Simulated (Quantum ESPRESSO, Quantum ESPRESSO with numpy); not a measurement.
# Strain and the band edges of HfO2, part 3 of 3

Aim: how do the band edges of HfO2 move and split under small strains?

Quantum ESPRESSO 7.5; DFT LDA, scalar-relativistic, plane waves, PseudoDojo norm-conserving pseudopotentials.

So far. Step 10 (Ground state of the strained cell: along z, -1 %): The run ends at a pressure of -20.05 GPa.

**15. Strained cell: shear along [111], -1 %**

Contents of bands.in:

```
 &control
  verbosity = 'high'
    calculation='bands',
    prefix='x',
    outdir='./tmp',
    pseudo_dir='./pseudo',
 /
 &system
  nbnd = 19
    ibrav=0,
    nat=3,
    ntyp=2,
    ecutwfc=84.0,
    occupations='fixed',
 /
 &electrons
  diago_full_acc = .true.
  diago_thr_init = 1.0d-9
    conv_thr=1.0d-10,
    mixing_beta=0.7,
    electron_maxstep=100,
 /
 ATOMIC_SPECIES
 Hf    178.4900  Hf.upf
 O      15.9990  O.upf
CELL_PARAMETERS angstrom
    -0.051150000    2.531925000    2.531925000
     2.531925000   -0.051150000    2.531925000
     2.531925000    2.531925000   -0.051150000
ATOMIC_POSITIONS crystal
 Hf     0.000000000   0.000000000   0.000000000
 O      0.251101891   0.251101891   0.251101891
 O      0.748898109   0.748898109   0.748898109
K_POINTS crystal
 13
   0.000000000  0.500000000  0.500000000 1
   0.500000000  0.000000000  0.500000000 1
   0.500000000  0.500000000  0.000000000 1
   0.000000000  0.000000000  0.000000000 1
   0.000000000 -0.256500039  0.256500039 1
  -0.256500039  0.000000000  0.256500039 1
  -0.256500039  0.256500039  0.000000000 1
  -0.256500039  0.486999923 -0.256500039 1
  -0.256500039 -0.256500039  0.486999923 1
   0.486999923 -0.256500039 -0.256500039 1
   0.000000000  0.500000000  0.500000000 1
   0.500000000  0.000000000  0.500000000 1
   0.500000000  0.500000000  0.000000000 1
```

On the command line:

```
$ OMP_NUM_THREADS=1 mpirun -n 4 pw.x -nk 4 -in bands.in > bands.out
```

Log:

```text
[banner, memory and clock lines left out]
Program PWSCF v.7.5

     Atomic positions and unit cell read from directory:
     ./tmp/x.save/

     Message from routine setup:
     using ibrav=0 with symmetry is DISCOURAGED, use correct ibrav instead

     G-vector sticks info

     bravais-lattice index     =            0
     lattice parameter (alat)  =       6.7672  a.u.
     unit-cell volume          =     225.7056 (a.u.)^3
     number of atoms/cell      =            3
     number of atomic types    =            2
     number of electrons       =        24.00
[...]
19.5970  24.2317  24.7105

          k = 0.0071 0.0071 0.7002 (  2938 PWs)   bands (ev):

[...]
19.5970  24.2317  24.7105

          k = 0.0000 0.0000 0.0000 (  2895 PWs)   bands (ev):

[...]
21.4958  21.7409  24.9526

     [... levels at further points cut ...]
          k = 0.0071 0.0071 0.7002 (  2938 PWs)   bands (ev):

   -49.6352 -18.5447 -18.2509 -18.2378  -4.9996  -4.6362   5.1176   8.0237
     8.1681   9.8913  10.0967  11.5134  15.0817  16.7921  17.8827  19.2597
    19.5970  24.2317  24.7105

     XML data file, pseudopotentials, collected wavefunctions
```

Elapsed: 2.6 s, on 4 MPI ranks of Intel Xeon 6975P-C (Granite Rapids), shared host; peak memory 0.39 GiB; 9.2 s of CPU time.

From the highest filled level of the list; bands 1 to 12 are filled. Levels at the listed points:

```
     k1       k2       k3  band 10 (eV)  band 11 (eV)  band 12 (eV)  band 13 (eV)  band 14 (eV)  band 15 (eV)
      0      0.5      0.5        -1.622        -1.417             0         3.568         5.279         6.369
    0.5        0      0.5        -1.622        -1.417             0         3.568         5.279         6.369
    0.5      0.5        0        -1.622        -1.417             0         3.568         5.279         6.369
      0        0        0       -0.6356        -0.582        -0.582         3.697         3.697         5.493
      0  -0.2565   0.2565        -2.736        -1.968       -0.6962         4.062         5.072         7.038
-0.2565        0   0.2565        -2.736        -1.968       -0.6962         4.062         5.072         7.038
-0.2565   0.2565        0        -2.736        -1.968       -0.6962         4.062         5.072         7.038
-0.2565    0.487  -0.2565         -2.86        -1.927       -0.7733          4.21         5.011         7.083
-0.2565  -0.2565    0.487         -2.86        -1.927       -0.7733          4.21         5.011         7.083
  0.487  -0.2565  -0.2565         -2.86        -1.927       -0.7733          4.21         5.011         7.083
      0      0.5      0.5        -1.622        -1.417             0         3.568         5.279         6.369
    0.5        0      0.5        -1.622        -1.417             0         3.568         5.279         6.369
    0.5      0.5        0        -1.622        -1.417             0         3.568         5.279         6.369
```

**16. Deformation potentials**

Levels of different cells share no zero. Differences between bands need none; single edges are taken against the potential at the nuclei and a deep semicore band.

This step: DFT LDA, scalar-relativistic, plane waves, PseudoDojo norm-conserving pseudopotentials (Quantum ESPRESSO with numpy post-processing).

This step gave:

```
bulk modulus                            : 194.9 GPa
conduction volume potential             : 2.639 eV, from the deepest semicore band
valence volume potential                : 5.255 eV, from the deepest semicore band
C11                                     : 499.2 GPa
C12                                     : 42 GPa
C44                                     : 57.5 GPa
Ξu of the X valleys                     : 0.215 eV, Herring-Vogt Xi_u of that conduction valley
effective acoustic potentials           : 2.64 eV, electrons, as the scattering model takes them: the volume part, with a shear part where a uniaxial potential or b and d were obtained; below cubic symmetry the r.m.s. over the strain directions that were run, each counted once
volume deformation potential of the gap : -2.615 eV, dE_gap/dlnV
pressure coefficient of the gap         : 13.4 meV/GPa
```

Central differences at +-0.01; hydro per unit volume strain; trig: xy = yz = xz; mean over a degenerate set; potential at the nuclei: smooth potential under a Gaussian of 0.2 Å, mean over atoms; neither reference gives absolute potentials. Deformation, by row:

```
strain        band     point  kx (Å⁻¹)  ky (Å⁻¹)  kz (Å⁻¹)  dE/d(strain), from the electrostatic potential at the nuclei (eV)  the same from the deepest semicore band (eV)  lowest branch less the mean (eV)  highest branch less the mean (eV)
 hydro  conduction         X    -1.228         0         0                                                             -0.511                                         2.639                                 -                                  -
 hydro  conduction         Γ         0         0         0                                                             -0.308                                         2.842                                 0                                  0
 hydro  conduction  Γ-K 0.68         0      0.63     -0.63                                                             -0.881                                         2.269                                 -                                  -
 hydro     valence         X    -1.228         0         0                                                              2.104                                         5.255                                 -                                  -
    zz  conduction         X    -1.228         0         0                                                             -0.574                                         2.575                                 -                                  -
    zz  conduction         X         0         0    -1.228                                                             -0.359                                         2.789                                 -                                  -
    zz  conduction         Γ         0         0         0                                                             -0.296                                         2.853                             -5.13                               5.13
    zz  conduction  Γ-K 0.68         0      0.63     -0.63                                                             -3.668                                         -0.52                                 -                                  -
    zz  conduction  Γ-K 0.68      0.63     -0.63         0                                                              4.702                                          7.85                                 -                                  -
    zz     valence         X    -1.228         0         0                                                              5.601                                         8.749                                 -                                  -
    zz     valence         X         0         0    -1.228                                                             -4.886                                        -1.737                                 -                                  -
  trig  conduction         X    -1.228         0         0                                                             -0.046                                        -0.046                                 -                                  -
  trig  conduction         Γ         0         0         0                                                             -0.002                                        -0.002                                 0                                  0
  trig  conduction  Γ-K 0.68         0      0.63     -0.63                                                              6.944                                         6.944                                 -                                  -
  trig  conduction  Γ-K 0.68     -0.63         0     -0.63                                                             -6.966                                        -6.966                                 -                                  -
  trig     valence         X    -1.228         0         0                                                             -0.032                                        -0.032                                 -                                  -
```

One per cent more volume, by uniform scaling, moves the gap of 3.56 eV by -26 meV.

**17. What came out**

* bulk modulus: 194.9 GPa
* conduction volume potential: 2.639 eV, from the deepest semicore band
* valence volume potential: 5.255 eV, from the deepest semicore band
* C11: 499.2 GPa
* C12: 42 GPa
* C44: 57.5 GPa
* Ξu of the X valleys: 0.215 eV, Herring-Vogt Xi_u of that conduction valley
* effective acoustic potentials: 2.64 eV, electrons, as the scattering model takes them: the volume part, with a shear part where a uniaxial potential or b and d were obtained; below cubic symmetry the r.m.s. over the strain directions that were run, each counted once
* volume deformation potential of the gap: -2.615 eV, dE_gap/dlnV
* pressure coefficient of the gap: 13.4 meV/GPa

The gap changes by -2.62 eV per unit of uniform volume strain, and by 13 meV per GPa of hydrostatic pressure. Uniform shrinking of the cell opens the gap. Differences between bands need no reference. Shifts of a single edge depend on the reference, and neither one used here is absolute. Spin–orbit coupling is left out, which can shift and split bands of the heavier elements.

[Launcher and loader lines and one remark on files are left out of these logs.]

[Logs are printed without paths, hosts, clocks, repeated set-up lines and the standing remarks that a program may print on its own settings, such as how far it seeks lower states.]

[Hosts, paths, dates, database ids (printed as entryN), source tags and the programs' standing remarks are cut or masked in the printed files.]
